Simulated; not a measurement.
# MgO (Fm-3m): Sn_Mg, q = +2, part 2 of 2

How does the lattice of MgO (Fm-3m) respond to Sn_Mg at charge +2, and which states lie at the filling edge? The model is a cell of 54 host atoms with 1 Mg taken out and 1 Sn put in.

Plane-wave PAW DFT, r2SCAN; relaxation and single points of a defect supercell at fixed charge in a uniform background.

So far: The starting structure; Relaxing the atoms, r2SCAN.

## Step 3: Single point on the relaxed structure

Level of this step: plane-wave PAW DFT, r2SCAN; single point of a charged defect supercell on the structure relaxed with r2SCAN; PAW set soft_1.

The relaxed structure is kept and the sampling changed to a 2×2×2 shifted mesh. This run also reports how far each state near the gap is spread.

The sampling is now a 2×2×2 shifted mesh.

qp2.point/input.yaml reads:

```yaml
crystal:
  checkpoint: "../qp2.relax.run"
  host: checkpoint
total_charge: 2
basis:
  ecutwfc: 500
  xc_grid: 2
hamiltonian:
  xc: r2scan
  pseudopotentials: { kind: paw, paw: { folder: soft_1 } }
kpoints:
  mp_grid: { grid: [2, 2, 2], shift: [0.5, 0.5, 0.5] }
scf:
  occupations: { method: fermi_dirac, width: 0.01 }
  max_iter: 100
output:
  forces: true
  eigenvalues: true
  charged_corrections:
    epsilon: 3.24
    static_epsilon: 10.37
    defect_position: [0.666667, 0.666667, 0.333333]
  eigenstates: { localisation: true }
  populations: true
  band_densities: [{ bands: [v1, v1] }, { bands: [c1, c1] }]
  write_density: true
  write_potential: true
  volumetric_format: npy
  elf: true
checkpoint:
  read: "../qp2.relax.run"
  write: "../qp2.point.run"
  compress: false
  write_wavefunctions: false
  write_every: 100000
```

Started as:

```
> dft run input.yaml --threads 4 --pin off --max-ram 7536MiB --backend cpu --events-out ev --progress --plain --runs-dir out
```

Numbers of over 12 decimals in the logs are rounded to 6 here.

The log of the run:

```text
[...]
crystal.checkpoint: the structure is that of <dir>, a `relax` run, at its step 6: its result, under r2scan at a charge of 2 e; 54 atoms read, 0 with a starting moment; crystal.structure_sha256 for this input is
[...]
Crystal: 54 atoms, lattice volume = 502.776 Å³
Basis set: ecut = 500 eV, 12675 PW (Γ), exchange–correlation on 144×144×144 points (8 copies of the dense FFT grid, shifted against one another)
Bands: 271, of which v1, the nominal top of the filled ones, is band 217 counted from 1 (216 counted from 0)
Symmetry: 1 space group operations
[...]
k-points: 4 of 8 (time reversal used)
[...]
Stability of the state it starts from, as read at its close in the unpolarized treatment: not read negative (Ritz values of 1 − χ₀K, real part plus size of imaginary part, from 0.99 to 1.4, by its mixing steps under no symmetry)
[...]
SCF iter   6: F=-71584.269318 eV  HF=-71584.269318 eV  |F-HF|=3.68e-8  |Δ(HF+E_count)|=   2.89e-7  Δρ=5.41e-6  dr2=7.33e-8  dr2_τ=1.24e-8  ethr=2.30e-11  ⟨swp⟩=10.0  Hψ=7295  notcnv=0
SCF 1 converged in 6 iterations: F = -71584.269318 eV  dr2 = 7.33e-8
[...]
SCF converged after 6 iterations
Free energy (F): -71584.269318 eV
[...]
Internal energy: -71584.269318 eV  (E = F + TS)
E sigma→0 (E₀):  -71584.269318 eV
Fermi energy:    10.556335 eV
[...]
--- Forces (eV/Å), atoms counted from 1 ---
  atom   1  Mg     0.00540708     0.00571946    -0.00760262
  atom   2  O     -0.00384123    -0.00212193     0.00009719
  [... 18 atoms left out ...]
  atom  21  Mg    -0.01293049     0.00689749     0.00166627
  [... 6 atoms left out ...]
  atom  28  O      0.02336654     0.02533987    -0.04347764
  [... 3 atoms left out ...]
  atom  32  O      0.02308984    -0.04380517     0.02276670
  atom  33  Mg     0.00515569     0.00209530     0.00578835
  atom  34  O      0.04704526    -0.02130738    -0.02210191
  atom  35  Mg    -0.01269518    -0.00111284     0.00989920
  [... 8 atoms left out ...]
  atom  44  O     -0.04631853     0.02409869     0.02452083
  [... 1 atom left out ...]
  atom  46  O     -0.02426171     0.04835983    -0.02246711
  [... 3 atoms left out ...]
  atom  50  O     -0.02372077    -0.02332414     0.04671393
  atom  51  Sn     0.00122985    -0.00264412    -0.00076280
  [... 3 atoms left out ...]
  max |Σ_I F_I| component: 1.58e-2 eV/Å
--- Charged-cell corrections in eV (Makov–Payne, q = +2.000 e, ε = 3.240 of the electrons, 10.370 with the ions) ---
[...]
E_corr1          = +3.228629  (monopole, q²α_M/2εL)
  F Makov-Payne    = n/a  (the rows are of the electrons' constant alone; dft place-levels tells what screens the charge)
[...]
--- Band table (eV) ---
[...]
[... further k-points left out ...]
--- Löwdin populations: 54 sites ---
  site symbol       q [e]
     0     Mg      8.4260
     1      O      7.4151
  [... 18 atoms left out ...]
    20     Mg      8.4200
  [... 6 atoms left out ...]
    27      O      7.2209
  [... 3 atoms left out ...]
    31      O      7.2209
    32     Mg      8.4199
    33      O      7.2209
    34     Mg      8.4201
  [... 8 atoms left out ...]
    43      O      7.2209
  [... 1 atom left out ...]
    45      O      7.2209
  [... 3 atoms left out ...]
    49      O      7.2209
    50     Sn     12.3966
  [... 3 atoms left out ...]
  spilling = 0.008122 (of n_electrons = 434.000000)
--- Band densities, each state counted as filled ---
  window                                       electrons  max residual (eV)  cut levels
  bands: [v1, v1]                               2.000000             1.7e-9           1
  bands: [c1, c1]                               2.000000             8.1e-5           0
```

Elapsed: 69 s, on 4 threads of Arm Neoverse V1, shared host; peak memory 3.4 GiB.

Under r2SCAN at a 2×2×2 shifted mesh the largest force component on this structure is 0.05 eV/Å.

States next to the filling edge at the first k-point, on the run's own zero (eigenstates.tsv). The participation number counts the atoms that a state is spread over, of 54; bands count from 0.

| spin | band | energy (eV) | occupation | participation | largest share on | share |
| --- | --- | --- | --- | --- | --- | --- |
| both | 211 | 7.596 | 2.00 | 20.4 | O20 | 0.06 |
| both | 212 | 7.635 | 2.00 | 24.1 | O6 | 0.07 |
| both | 213 | 7.741 | 2.00 | 22.1 | O42 | 0.08 |
| both | 214 | 7.741 | 2.00 | 22.1 | O12 | 0.08 |
| both | 215 | 8.009 | 2.00 | 24.9 | O26 | 0.05 |
| both | 216 | 8.009 | 2.00 | 24.8 | O10 | 0.05 |
| both | 217 | 13.097 | 0.00 | 12.8 | Sn51 | 0.22 |
| both | 218 | 15.034 | 0.00 | 34.3 | Sn51 | 0.11 |
| both | 219 | 16.023 | 0.00 | 35.3 | Sn51 | 0.09 |
| both | 220 | 16.300 | 0.00 | 24.1 | Sn51 | 0.12 |
| both | 221 | 16.300 | 0.00 | 24.1 | Sn51 | 0.12 |

Under r2SCAN at the first k-point of a 2×2×2 shifted mesh, the highest filled state is spread over 25 of 54 atoms, and the lowest empty one, 5.09 eV above it, is spread over 13 of 54 atoms.

Valence electrons by atom (Löwdin), nearest atoms first, with the excess over far atoms of the same element, which can also hold differences between inequivalent host sites (the log counts sites from 0):

| atom | distance from the centre (Å) | electrons | excess |
| --- | --- | --- | --- |
| Sn51 | 0.01 | 12.397 | - |
| O32 | 2.06 | 7.221 | -0.195 |
| O28 | 2.06 | 7.221 | -0.195 |
| O34 | 2.06 | 7.221 | -0.195 |
| O44 | 2.06 | 7.221 | -0.195 |
| O50 | 2.07 | 7.221 | -0.195 |
| O46 | 2.07 | 7.221 | -0.195 |
| Mg33 | 3.04 | 8.420 | -0.010 |

Smooth density of the highest filled band in the ac plane at fractional y = 0.667, through the centre, with atoms of Mg and Sn within 0.45 Å of it.

Ten steps, logarithmic in the rise over the least value, from '0' (0.02 × 1e-3 Å⁻³) to '9' (2.48 × 1e-3 Å⁻³), each cell a mean:
```
6546777555456765123567764
4446899754357887542468986
4555899866656898656558997
5786589867875688778756887
6899657657987467678975676
5899854446998635568987555
5688864565788641246787534
6556544664566544623555447
7456776445344320451566545
4346898753123442121467764
4555799864223454322257875
5776578864332344334325776
5788646653443123234432565
5799853442454202223543244
2578864240244325542343211
4356654265133215764133226
5046776414223323665234312
3346898643223442343135431
5545799755532454222024543
6775578756763244334323444
6898656656776423334543334
6899864445787631223443223
4678864453567641421333324
6545554576345541562345545
```
Columns run along a (8.9 Å), rows up along c (8.9 Å). Atoms in or near the plane, at fractional coordinates: Mg at (0.01, 0.99), Mg at (0.01, 0.33), Mg at (0.00, 0.67), Mg at (0.33, 0.00), Mg at (0.33, 0.33), Mg at (0.33, 0.67), Mg at (0.67, 0.99), Sn at (0.67, 0.33), Mg at (0.67, 0.67).

Smooth density of the lowest empty band in the ac plane at fractional y = 0.667, through the centre, with atoms of Mg and Sn within 0.45 Å of it.

Values in units of 1e-2 Å⁻³, 13 rows by 16 columns, each cell a mean:
```
 0.1  0.0  0.0  0.0  0.0  0.0  0.0  0.0  0.0  0.0  0.0  0.1  0.1  0.1  0.1  0.1
 0.0  0.0  0.0  0.0  0.0  0.0  0.0  0.0  0.0  0.0  0.0  0.0  0.0  0.1  0.1  0.1
 0.0  0.0  0.0  0.0  0.0  0.0  0.1  0.1  0.1  0.0  0.0  0.0  0.0  0.0  0.0  0.0
 0.0  0.0  0.0  0.0  0.0  0.1  0.1  0.1  0.1  0.1  0.0  0.0  0.0  0.0  0.0  0.0
 0.0  0.0  0.0  0.1  0.1  0.1  0.1  0.1  0.1  0.1  0.1  0.1  0.1  0.1  0.0  0.0
 0.0  0.0  0.0  0.1  0.1  0.1  0.1  0.3  0.3  0.3  0.3  0.1  0.1  0.1  0.1  0.0
 0.0  0.0  0.0  0.1  0.1  0.1  0.1  0.6  2.7  4.5  3.7  1.3  0.2  0.1  0.1  0.1
 0.0  0.0  0.0  0.0  0.1  0.1  0.1  0.7  5.4  9.6  7.0  7.6  2.5  0.3  0.1  0.1
 0.1  0.0  0.0  0.0  0.0  0.1  0.1  0.4  3.6  8.7 -3.0  1.3  8.2  1.9  0.2  0.1
 0.1  0.0  0.0  0.0  0.0  0.0  0.1  0.1  0.6  4.2  8.0  6.9  9.5  3.4  0.4  0.1
 0.1  0.1  0.0  0.0  0.0  0.0  0.1  0.1  0.1  0.4  2.2  4.7  4.6  2.1  0.4  0.1
 0.1  0.1  0.1  0.0  0.0  0.0  0.1  0.1  0.1  0.1  0.2  0.4  0.4  0.3  0.2  0.1
 0.1  0.1  0.1  0.0  0.0  0.0  0.0  0.1  0.1  0.1  0.1  0.1  0.1  0.1  0.1  0.0
```
Columns run along a (8.9 Å), rows up along c (8.9 Å). Atoms in or near the plane, at fractional coordinates: Mg at (0.01, 0.99), Mg at (0.01, 0.33), Mg at (0.00, 0.67), Mg at (0.33, 0.00), Mg at (0.33, 0.33), Mg at (0.33, 0.67), Mg at (0.67, 0.99), Sn at (0.67, 0.33), Mg at (0.67, 0.67).

Valence density in the ac plane at fractional y = 0.667, through the centre, with atoms of Mg and Sn within 0.45 Å of it. It is the smooth field of the valence electrons, not physical close to the nuclei.

Values in e/Å³, 13 rows by 16 columns, each cell a mean:
```
12  3  0  0  1  9  4  0  0  0  7  9  1  0  0  2
 0  0  0  0  0  0  0  0  0  0  0  0  0  0  0  0
 0  0  0  0  0  0  0  0  0  0  0  0  0  0  0  0
 5  0  0  0  6 10  1  0  0  1 11  3  0  0  0  7
16  2  0  0  3 15  4  0  0  0 10 11  1  0  0  6
 1  0  0  0  0  0  0  0  0  0  0  0  0  0  0  0
 0  0  0  0  0  0  0  0  0  0  0  0  0  0  0  0
 2  0  0  0  2  2  0  0  0  2  4  1  0  0  0  3
19  2  0  0  6 20  3  0  0  2 10  7  1  0  0  8
 3  1  0  0  0  3  2  0  0  0  2  4  1  0  0  0
 0  0  0  0  0  0  0  0  0  0  0  0  0  0  0  0
 0  0  0  0  1  0  0  0  0  0  0  0  0  0  0  0
12  1  0  0  5 16  2  0  0  2 14  5  0  0  0  8
```
Columns run along a (8.9 Å), rows up along c (8.9 Å). Atoms in or near the plane, at fractional coordinates: Mg at (0.01, 0.99), Mg at (0.01, 0.33), Mg at (0.00, 0.67), Mg at (0.33, 0.00), Mg at (0.33, 0.33), Mg at (0.33, 0.67), Mg at (0.67, 0.99), Sn at (0.67, 0.33), Mg at (0.67, 0.67).

From the caveats of place-levels on the r2SCAN run of this state at a 2×2×2 shifted mesh, each cut to its opening words:

- charge +2: it parts from the run at its places by a charge that spreads by about 1.6 Å along one vector (1.3 Å or more is wide), by its potential at epsilon 3.24, taken [...]
- charge +2: its alignment with the host at atomic sites is doubtful: the cell is too small to show whether the defect's potential has decayed: take a larger one

## Step 4: Summary of results

```yaml
charge: +2
total_moment: none, the run has no spin polarisation
energy_gained_in_the_first_finished_relaxation_of_this_state_as_set_up: 2.06 eV, from the randomly displaced start
largest_displacement_from_the_ideal_sites: 0.07 Å
neighbours_of_sn51: O 2.06, O 2.06, O 2.06, O 2.06, O 2.06, O 2.06 Å
move_of_sn51_off_its_site: 0.00 Å
highest_filled_state_at_the_first_k_point: spread over 25 of 54 atoms
lowest_empty_state_at_the_first_k_point: 5.09 eV above it, spread over 13 of 54 atoms
```

In words: At charge +2 the cell relaxes by 2.06 eV from its start (a figure that depends in part on that start) in its first finished relaxation; after the last one (r2SCAN) atoms stand up to 0.07 Å from the ideal sites; at the first k-point the highest filled state is spread over 25 of 54 atoms and the lowest empty one lies 5.09 eV above it. place-levels (r2SCAN) holds charge +2 at 0 μB, and puts (+2/+1) at 3.82 eV (no change of the lowest state) above the valence top, with a gap of 5.68 eV. The energy fell by 2.064 eV from the randomly displaced start; against the sites as typed, Mg49 ends farthest off, by 0.07 Å, once the mean shift is taken out. Against a neutral run at the same places, place-levels reads the difference in charge as wide (1.58 Å where it is widest against the cell, wide from 1.26 Å); the carrier so read can be that of either run. Keep in mind: the images are only 8.9 Å apart; r2SCAN makes the gap too small and tends to spread out bound carriers; spin–orbit coupling, which can matter with heavy atoms, is left out.

[Logs are printed without paths, hosts, clocks, repeated set-up lines and the standing remarks that a program may print on its own settings, such as how far it seeks lower states.]

[Hosts, paths, dates, database ids (printed as entryN), source tags and the programs' standing remarks are cut or masked in the printed files.]

[A defect's name tells the site on which it was built; relaxed atoms can leave that site.]

[For some hosts the program warned that the k-mesh of the response run may be too coarse for force constants and the static dielectric constant; such warnings are not shown here.]
